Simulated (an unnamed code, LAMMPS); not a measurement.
**Localised basis functions on amorphous Zn21Cd9Te14Se16 (60 atoms)**

Aim: test how closely localised support functions follow the reference on amorphous Zn21Cd9Te14Se16 (60 atoms), and at what cost. A setting counts as converged where the r.m.s. difference of forces stays under 1 % of the r.m.s. force.

Method: Kohn-Sham DFT, PBE, PAW (set soft_2, large core), plane waves, in the unnamed code.

### Step 1. The system as given

The cell holds 60 atoms: 21 Zn, 9 Cd, 14 Te and 16 Se. Cell: a = 11.979 Å, b = 11.979 Å, c = 11.979 Å, α = 90.0°, β = 90.0°, γ = 90.0°. 60 atoms (21 Zn, 9 Cd, 14 Te, 16 Se) placed at random at 5.25 g/cm³, melted at 2500 K for 10 ps at fixed volume with the Stillinger-Weber II-VI potential (Zhou et al., Phys. Rev. B 88, 085309 (2013)). Quenched from 2500 K to 300 K at 10 K/ps and fixed volume, annealed at 900 K for 20 ps, held 5 ps, then minimised at fixed cell.

Limits known from the start: The quench rate of 10 K/ps is many orders above laboratory rates, so the cell is likely richer in defects and strain than a real sample. The network of bonds at the start is that of the classical potential that made the cell, and needn't be the one that DFT or experiment would give. Sampling is at Γ alone, for a cell whose shortest periodic width is 12 Å. The levels lack spin–orbit coupling, which is large for the heavy elements here.

### Step 2. The classical run that made the cell

A classical potential makes the cell.

This step: classical MD, Stillinger-Weber II-VI potential (Zhou et al., Phys. Rev. B 88, 085309 (2013)) (LAMMPS 22 Jul 2025 - Update 4).

File in.lmp:

```
# melt-quench of Zn21Cd9Te14Se16
units metal
atom_style atomic
boundary p p p
region box block 0 11.9790 0 11.9790 0 11.9790
create_box 4 box
mass 1 65.3800   # Zn
mass 2 112.4140   # Cd
mass 3 127.6000   # Te
mass 4 78.9710   # Se
create_atoms 1 random 21 459439 NULL overlap 2.2 maxtry 2000
create_atoms 2 random 9 459446 NULL overlap 2.2 maxtry 2000
create_atoms 3 random 14 459453 NULL overlap 2.2 maxtry 2000
create_atoms 4 random 16 459460 NULL overlap 2.2 maxtry 2000
pair_style sw
pair_coeff * * CdTeZnSeHgS0.sw Zn Cd Te Se
neigh_modify delay 0 every 1 check yes
thermo_style custom step time temp pe press density
thermo_modify norm yes
timestep 0.001
thermo 100
min_style cg
minimize 1e-4 1e-4 200 2000
reset_timestep 0
velocity all create 2500 459440 mom yes dist gaussian
fix lim all nve/limit 0.05
fix lan all langevin 2500 2500 0.1 459441 zero yes
thermo 500
run 1000 post no
unfix lim
unfix lan
thermo 1666
fix md all nvt temp 2500 2500 0.1
run 10000 post no
# [... 17 lines left out ...]
thermo 2500
fix md all nvt temp 300 300 0.1
run 5000 post no
unfix md
thermo 100
min_style cg
minimize 0 1e-3 2000 20000
write_dump all custom glass.dump id type xs ys zs modify sort id
```

Run with:

```bash
$ lmp -in in.lmp -log none -nocite
```

Output:

```text
LAMMPS (22 Jul 2025 - Update 4)
Created orthogonal box = (0 0 0) to (11.979 11.979 11.979)
Created 21 atoms
Created 9 atoms
Created 14 atoms
Created 16 atoms
   Step          Time           Temp          PotEng         Press         Density
         0   0              0             -0.22988824     252439.74      5.2499879
        85   0.085          0             -1.8967861     -3358.944       5.2499879
Minimization stats:
  Stopping criterion = energy tolerance
  Energy initial, next-to-last, final =
    -0.229888235261689  -1.89662773381692  -1.89678606921957
  Force two-norm initial, final = 64.089105 0.34578375
  Iterations, force evaluations = 85 115
   Step          Time           Temp          PotEng         Press         Density
         0   0              2500          -1.8967861      8488.2116      5.2499879
       500   0.5            2884.374      -1.5426139      39703.279      5.2499879
[... 33 lines left out ...]
[... 8 lines left out ...]
   Step          Time           Temp          PotEng         Press         Density
[... 4 lines left out ...]
   Step          Time           Temp          PotEng         Press         Density
[... 2 lines left out ...]
    270000   270            315.63405     -2.1537912     -4745.2066      5.2499879
    271000   271            253.44668     -2.1614437     -5524.2639      5.2499879
   Step          Time           Temp          PotEng         Press         Density
    271000   271            253.44668     -2.1614437     -5524.264       5.2499879
    271046   271.046        253.44668     -2.1956112     -5273.7         5.2499879
Minimization stats:
  Stopping criterion = force tolerance
  Energy initial, next-to-last, final =
     -2.16144373708062  -2.19561119700627  -2.19561119854463
  Force two-norm initial, final = 6.2702813 0.00095749407
  Iterations, force evaluations = 46 92
```

### Step 3. Plane-wave single point

The first run uses the default basis; a harder plane-wave run follows as the reference for the support functions.

File input.yaml:

```yaml
crystal:
  lattice:
    - [11.979, 0.0, 0.0]
    - [0.0, 11.979, 0.0]
    - [0.0, 0.0, 11.979]
  atoms:
    - { symbol: Zn, position: [0.68766, 0.22013, 0.2002] }
    - { symbol: Zn, position: [0.82504, 0.91618, 0.71492] }
    - { symbol: Zn, position: [0.5569, 0.7127, 0.8483] }
    - { symbol: Zn, position: [0.86704, 0.40751, 0.40801] }
    - { symbol: Zn, position: [0.4825, 0.13152, 0.42475] }
    - { symbol: Zn, position: [0.00732, 0.16292, 0.22628] }
    - { symbol: Zn, position: [0.87186, 0.71614, 0.19872] }
    - { symbol: Zn, position: [0.6971, 0.20061, 0.6088] }
    - { symbol: Zn, position: [0.04267, 0.79735, 0.49095] }
    - { symbol: Zn, position: [0.7646, 0.9691, 0.38562] }
    - { symbol: Zn, position: [0.39621, 0.77177, 0.40164] }
    - { symbol: Zn, position: [0.02143, 0.12118, 0.5539] }
    - { symbol: Zn, position: [0.21696, 0.58259, 0.64107] }
    - { symbol: Zn, position: [0.52596, 0.92508, 0.16124] }
    - { symbol: Zn, position: [0.50248, 0.46133, 0.52016] }
    - { symbol: Zn, position: [0.92769, 0.44542, 0.07398] }
    - { symbol: Zn, position: [0.83871, 0.92492, 0.06412] }
    - { symbol: Zn, position: [0.2138, 0.34135, 0.40507] }
    - { symbol: Zn, position: [0.00918, 0.59695, 0.71802] }
    - { symbol: Zn, position: [0.94297, 0.19091, 0.8819] }
    - { symbol: Zn, position: [0.71575, 0.68792, 0.50455] }
    - { symbol: Cd, position: [0.38138, 0.90282, 0.60311] }
    - { symbol: Cd, position: [0.25778, 0.54972, 0.95222] }
    - { symbol: Cd, position: [0.17671, 0.53522, 0.29606] }
    - { symbol: Cd, position: [0.39633, 0.27443, 0.11946] }
    - { symbol: Cd, position: [0.617, 0.11273, 0.8843] }
    - { symbol: Cd, position: [0.14188, 0.88904, 0.8349] }
    - { symbol: Cd, position: [0.19081, 0.02531, 0.25406] }
    - { symbol: Cd, position: [0.56189, 0.57553, 0.17859] }
    - { symbol: Cd, position: [0.30625, 0.25508, 0.74433] }
    - { symbol: Te, position: [0.57548, 0.5114, 0.73132] }
    - { symbol: Te, position: [0.02817, 0.59426, 0.942] }
    - { symbol: Te, position: [0.76016, 0.31577, 0.80419] }
    - { symbol: Te, position: [0.631, 0.82216, 0.66438] }
    - { symbol: Te, position: [0.32346, 0.83163, 0.18473] }
    - { symbol: Te, position: [0.65716, 0.76851, 0.06183] }
    - { symbol: Te, position: [0.70812, 0.40236, 0.07129] }
    - { symbol: Te, position: [0.11235, 0.12004, 0.7591] }
    - { symbol: Te, position: [0.32784, 0.72815, 0.78285] }
    - { symbol: Te, position: [0.16966, 0.97308, 0.47756] }
    - { symbol: Te, position: [0.64432, 0.30765, 0.41644] }
    - { symbol: Te, position: [0.48516, 0.11274, 0.66929] }
    - { symbol: Te, position: [0.83245, 0.51812, 0.60264] }
    - { symbol: Te, position: [0.05206, 0.8375, 0.06257] }
    - { symbol: Se, position: [0.33404, 0.59953, 0.14765] }
    - { symbol: Se, position: [0.81757, 0.02486, 0.88887] }
    - { symbol: Se, position: [0.54541, 0.11919, 0.08854] }
    - { symbol: Se, position: [0.02165, 0.26581, 0.40744] }
    - { symbol: Se, position: [0.82958, 0.05261, 0.56314] }
    - { symbol: Se, position: [0.99623, 0.80104, 0.69178] }
    - { symbol: Se, position: [0.5554, 0.94437, 0.36713] }
    - { symbol: Se, position: [0.5458, 0.62667, 0.39912] }
    - { symbol: Se, position: [0.03161, 0.27161, 0.05059] }
    - { symbol: Se, position: [0.8274, 0.0668, 0.21555] }
    - { symbol: Se, position: [0.85689, 0.78858, 0.39126] }
    - { symbol: Se, position: [0.32193, 0.19616, 0.30752] }
    - { symbol: Se, position: [0.30719, 0.40562, 0.5794] }
    - { symbol: Se, position: [0.95549, 0.53015, 0.25632] }
    - { symbol: Se, position: [0.20995, 0.67583, 0.45738] }
    - { symbol: Se, position: [0.26232, 0.3301, 0.9541] }
kpoints:
  mp_grid: { grid: [1, 1, 1] }
hamiltonian:
  xc: pbe
  pseudopotentials: { kind: paw, core: large }
scf:
  occupations: { method: fermi_dirac, width: 0.05 }
output:
  forces: true
  stress: true
  populations: true
  dos:
    method: { smearing: { sigma: 0.1 } }
    de: 0.1
    projected: { site_lists: { Cd: [Cd], Se: [Se], Te: [Te], Zn: [Zn] } }
  eigenvalues: true
  write_density: true
  write_potential: true
  volumetric_format: npy
```

Run with:

```bash
$ dft run input.yaml --threads 4 --pin off --max-ram 8192MiB --backend cpu --events-out ev --progress --plain --runs-dir out
```

Output:

```text
Engine: dft, aarch64-unknown-linux-gnu
Pseudopotentials: kind: paw
Pseudopotential: Zn, paw, valence charge 12, recommended cutoff 420 eV (normal), Zn.paw
Pseudopotential: Cd, paw, valence charge 20, recommended cutoff 420 eV (normal), Cd.paw
Pseudopotential: Te, paw, valence charge 6, recommended cutoff 420 eV (normal), Te.paw#standard-large-core
Pseudopotential: Se, paw, valence charge 6, recommended cutoff 420 eV (normal), Se.paw#standard-large-core
[... 5 lines on functional and potentials left out ...]
Crystal: 60 atoms, lattice volume = 1718.944 Å³
Basis set: ecut = 420 eV, 33401 PW (Γ), exchange–correlation on 162×162×162 points (8 copies of the dense FFT grid, shifted against one another)
Bands: 368, of which v1, the nominal top of the filled ones, is band 306 counted from 1 (305 counted from 0)
Symmetry: 1 space group operations
Space group: P1 (ITA 1), of the structure as read, at distance tolerance 1.2e-4 Å
k-points: 1
[... 9 lines on functional and potentials left out ...]
Initial density: superposition of atomic densities (chi_scale 0.1, normalization cell, long waves kept (reshape's long-wave potential 0.29 eV rms))
Initial wavefunctions: pseudopotential atomic-orbital guess
Functional: x = pbe(κ = 0.804, μ = 0.219515), c = pbe(β = 0.066725)
SCF iter   1: F=—  HF=-254493.793775 eV  |F-HF|=—  |Δ(HF+E_count)|=         —  Δρ=2.46e-2  dr2=2.72e1  ethr=3.10e-3  ⟨swp⟩=8.0  Hψ=1556  notcnv=0  defer=44
preconditioner: auto → LDOS  [insulator: Δε(μ)=0.203 eV  Ē_g=9.619 eV  σ=0.050 eV  W_gap=0.77  n_scr=364 (ndim 8)  ℏωp=20.8 eV  f_vac=0.062  D(μ)=9.21/eV (n_scr^D=26)  ε∞_Penn≈5.7  β→1.0]
SCF iter   2: F=—  HF=-254495.432983 eV  |F-HF|=—  |Δ(HF+E_count)|=    1.64e0  Δρ=2.13e-2  dr2=4.27e1  ethr=3.10e-3  ⟨swp⟩=4.0  Hψ=709  notcnv=0  defer=48
SCF iter   3: F=—  HF=-254489.635272 eV  |F-HF|=—  |Δ(HF+E_count)|=    5.80e0  Δρ=4.19e-3  dr2=8.97e-1  ethr=3.10e-3  ⟨swp⟩=4.0  Hψ=1015  notcnv=0  defer=48
SCF iter   4: F=—  HF=-254489.477023 eV  |F-HF|=—  |Δ(HF+E_count)|=   1.58e-1  Δρ=1.84e-3  dr2=9.16e-2  ethr=1.47e-4  ⟨swp⟩=3.0  Hψ=678  notcnv=0  defer=48
SCF iter   5: F=—  HF=-254489.463397 eV  |F-HF|=—  |Δ(HF+E_count)|=   1.36e-2  Δρ=9.54e-4  dr2=2.59e-2  ethr=1.50e-5  ⟨swp⟩=2.0  Hψ=561  notcnv=0  defer=48
SCF iter   6: F=—  HF=-254489.460194 eV  |F-HF|=—  |Δ(HF+E_count)|=   3.20e-3  Δρ=5.31e-4  dr2=1.14e-2  ethr=4.23e-6  ⟨swp⟩=3.0  Hψ=514  notcnv=0  defer=48
SCF iter   7: F=—  HF=-254489.459114 eV  |F-HF|=—  |Δ(HF+E_count)|=   1.08e-3  Δρ=3.15e-4  dr2=6.32e-3  ethr=1.87e-6  ⟨swp⟩=3.0  Hψ=679  notcnv=0  defer=48
SCF iter   8: F=—  HF=-254489.458475 eV  |F-HF|=—  |Δ(HF+E_count)|=   6.39e-4  Δρ=1.95e-4  dr2=2.50e-3  ethr=1.03e-6  ⟨swp⟩=2.0  Hψ=460  notcnv=0  defer=48
SCF iter   9: F=—  HF=-254489.458088 eV  |F-HF|=—  |Δ(HF+E_count)|=   3.87e-4  Δρ=1.05e-4  dr2=5.16e-4  ethr=4.08e-7  ⟨swp⟩=2.0  Hψ=563  notcnv=0  defer=48
SCF iter  10: F=—  HF=-254489.458193 eV  |F-HF|=—  |Δ(HF+E_count)|=   1.05e-4  Δρ=5.81e-5  dr2=1.35e-4  ethr=8.43e-8  ⟨swp⟩=3.0  Hψ=563  notcnv=0  defer=48
SCF iter  11: F=—  HF=-254489.458183 eV  |F-HF|=—  |Δ(HF+E_count)|=   1.02e-5  Δρ=2.63e-5  dr2=2.59e-5  ethr=2.21e-8  ⟨swp⟩=2.0  Hψ=615  notcnv=0  defer=48
SCF iter  12: F=—  HF=-254489.460050 eV  |F-HF|=—  |Δ(HF+E_count)|=   1.87e-3  Δρ=1.43e-5  dr2=7.18e-6  ethr=4.24e-9  ⟨swp⟩=2.0  Hψ=565  notcnv=0  defer=48
SCF iter  13: F=—  HF=-254489.460050 eV  |F-HF|=—  |Δ(HF+E_count)|=   5.30e-7  Δρ=8.34e-6  dr2=2.44e-6  ethr=1.17e-9  ⟨swp⟩=3.0  Hψ=565  notcnv=0  defer=48
SCF iter  14: F=—  HF=-254489.460049 eV  |F-HF|=—  |Δ(HF+E_count)|=   1.12e-7  Δρ=5.18e-6  dr2=7.61e-7  ethr=3.98e-10  ⟨swp⟩=2.0  Hψ=562  notcnv=0  defer=48
SCF iter  15: F=—  HF=-254489.460049 eV  |F-HF|=—  |Δ(HF+E_count)|=   1.14e-7  Δρ=2.33e-6  dr2=2.20e-7  ethr=1.24e-10  ⟨swp⟩=3.0  Hψ=772  notcnv=0  defer=48
SCF iter  16: F=-254489.460049 eV  HF=-254489.460049 eV  |F-HF|=5.04e-8  |Δ(HF+E_count)|=   7.39e-9  Δρ=1.36e-6  dr2=6.85e-8  ethr=1.63e-11  ⟨swp⟩=21.0  Hψ=3767  notcnv=0
SCF 1 converged in 16 iterations: F = -254489.460049 eV  dr2 = 6.85e-8
  greatest PAW one-centre occupation: 1.000 electrons in one spin orbital (limit 2), on the Cd atom at site 27 (counted from 0), in its partial waves of l = 0
SCF converged after 16 iterations
Free energy (F): -254489.460049 eV
Harris-Foulkes:  -254489.460049 eV  (|F-HF|=5.04e-8)
Internal energy: -254489.294762 eV  (E = F + TS)
E sigma→0 (E₀):  -254489.377406 eV
Entropy (-TS):   -0.165287 eV (-2.755 meV/atom)
Fermi energy:    5.881958 eV
--- Per-component energies (eV) ---
  E_band       = -5260.927118
  E_kinetic    = 9814.545203
  E_local      = -89953.156905  (includes V_loc(G=0)·N_el)
  E_nonlocal   = 14589.487628
  E_hartree    = 39578.014424
  E_xc         = -12441.669873
  E_vxc        = -5505.568657  (∫ρ·V_xc dr)
  E_paw        = -172539.411324  (= ΣΔE_a)
  E_vpaw       = -13362.273123  (= ΣTr[D̂ρ^β])
  E_aug_tail   = -0.007479  (compensation charges beyond the density's cutoff)
  E_ewald      = -43537.096436
  E_smearing   = -0.165287  (= −TS)
  E_closure    = 0.000000  (closes the sum)
  Σ components = -254489.460049   (vs F -254489.460049, Δ=0.00e0)
--- Forces (eV/Å), atoms counted from 1 ---
  atom   1  Zn     0.33498579     0.29662592    -0.23933833
  atom   2  Zn    -0.02760341    -0.26379465     0.00485155
  atom   3  Zn     0.11530288    -0.08788576    -0.33954554
  atom   4  Zn     0.12612498     0.29212471     0.30752748
  atom   5  Zn     0.19411431    -0.13019676    -0.18297811
  atom   6  Zn    -0.14453949     0.30640272    -0.49134650
  atom   7  Zn     0.22397181     0.04058582     0.02384735
  atom   8  Zn     0.19222206     0.33641829     0.41596618
  atom   9  Zn    -0.10087846     0.05845432    -0.01737168
  atom  10  Zn    -0.13313313     0.07925269     0.04230579
  atom  11  Zn    -0.06831616     0.00235282    -0.55738949
  atom  12  Zn     0.16578053    -0.14632482     0.18982411
  atom  13  Zn    -0.09107375    -0.13663468     0.09410880
  atom  14  Zn    -0.21031088    -0.10751683     0.16229754
[...]
atom  59  Se    -0.08651794     0.25820738     0.23757789
  atom  60  Se     0.96524666     0.14935544    -0.39561100
  max |Σ_I F_I| component: 1.54e-5 eV/Å
--- Stress (GPa, compression-positive) ---
       -0.239304       0.211468      -0.312117
        0.211468       1.475581      -0.112140
       -0.312117      -0.112140      -0.002703
  P = ⅓ Tr σ = 0.4112 GPa (4.112 kbar)
--- Band table (eV) ---
  k-point 0: bands = ["-97.0990", "-97.0585", "-96.9935", "-96.9076", [... 352 levels ...], "10.1788", "10.1798", "10.2404", "10.3164", "10.3492", "10.4128", "10.4527", "10.5107", "10.5237", "10.5972", "10.6432", "10.6694"]
--- Löwdin populations: 60 sites ---
  site symbol       q [e]
     0     Zn     10.8425
     1     Zn     10.7769
     2     Zn     10.9804
[...]
59     Se      6.8787
  spilling = 0.010908 (of n_electrons = 612.000000)
```

Wall time 51 s (4 threads of Arm Neoverse V1, shared host); peak memory 2.2 GiB.

Reading the cycles: dr2 is the Hartree energy of the density residual (eV), the measure of convergence; HF is the Harris–Foulkes estimate of the energy, which meets the free energy F at convergence.

The program notes that potentials were chosen by core size.

The run gave:

| Quantity | Value |
| --- | --- |
| free energy | -254489.4600 eV |
| free energy per atom | -4241.4910 eV/atom |
| SCF cycles | 16 |
| pressure | 0.4112 GPa |
| r.m.s. force component | 0.3014 eV/Å |
| longest force | 1.146 eV/Å |
| Fermi energy | 5.882 eV |
| levels partly filled by over 2 per cent | 3 |
| spilling of the projection | 0.01091 |

The r.m.s. force component of 0.30 eV/Å sets the scale for the differences below.

### Step 4. Plane waves at 750 eV (750 eV)

A harder cutoff gives the support functions a reference with less basis error.

input.yaml, the sections that differ from step 3:

```yaml
output:
  forces: true
  eigenvalues: true
basis:
  ecutwfc: "750 eV"
# crystal, kpoints, hamiltonian, scf: as in step 3
```

Output:

```text
[...]
Crystal: 60 atoms, lattice volume = 1718.944 Å³
Basis set: ecut = 750 eV, 80269 PW (Γ), exchange–correlation on 216×216×216 points (8 copies of the dense FFT grid, shifted against one another)
Bands: 368, of which v1, the nominal top of the filled ones, is band 306 counted from 1 (305 counted from 0)
Symmetry: 1 space group operations
[...]
k-points: 1
[...]
SCF iter   1: F=—  HF=-254493.901347 eV  |F-HF|=—  |Δ(HF+E_count)|=         —  Δρ=2.47e-2  dr2=2.71e1  ethr=3.10e-3  ⟨swp⟩=8.0  Hψ=1579  notcnv=0  defer=31
[...]
SCF iter  15: F=—  HF=-254489.566695 eV  |F-HF|=—  |Δ(HF+E_count)|=   6.03e-8  Δρ=2.36e-6  dr2=2.70e-7  ethr=1.67e-10  ⟨swp⟩=2.0  Hψ=567  notcnv=0  defer=48
SCF iter  16: F=-254489.566695 eV  HF=-254489.566695 eV  |F-HF|=8.30e-8  |Δ(HF+E_count)|=   1.54e-9  Δρ=1.65e-6  dr2=8.49e-8  ethr=1.63e-11  ⟨swp⟩=17.0  Hψ=2628  notcnv=0
SCF 1 converged in 16 iterations: F = -254489.566695 eV  dr2 = 8.49e-8
[...]
SCF converged after 16 iterations
Free energy (F): -254489.566695 eV
[...]
Internal energy: -254489.401428 eV  (E = F + TS)
E sigma→0 (E₀):  -254489.484061 eV
Entropy (-TS):   -0.165266 eV (-2.754 meV/atom)
Fermi energy:    5.881318 eV
[...]
Σ components = -254489.566695   (vs F -254489.566695, Δ=0.00e0)
--- Forces (eV/Å), atoms counted from 1 ---
  atom   1  Zn     0.33483701     0.29623462    -0.24005516
  atom   2  Zn    -0.02760817    -0.26345021     0.00481720
  atom   3  Zn     0.11535874    -0.08799808    -0.34082514
  atom   4  Zn     0.12700421     0.29229398     0.30776228
[...]
atom  60  Se     0.96544805     0.14945181    -0.39567292
  max |Σ_I F_I| component: 2.64e-5 eV/Å
--- Band table (eV) ---
[...]
```

It took 71 s on 4 threads; peak memory 4.4 GiB.

Forces differ from the reference by 0.46 meV/Å r.m.s., 0.15 % of their size, well within a tolerance of 1 %; the energy by -1.8 meV/atom.

(Part 1 of 3 ends here.)

[Long decimals in the printed logs are rounded to 6 places.]

[Logs are printed without paths, hosts, clocks, repeated set-up lines and the standing remarks that a program may print on its own settings, such as how far it seeks lower states.]

[Hosts, paths, dates, database ids (printed as entryN), source tags and the programs' standing remarks are cut or masked in the printed files.]
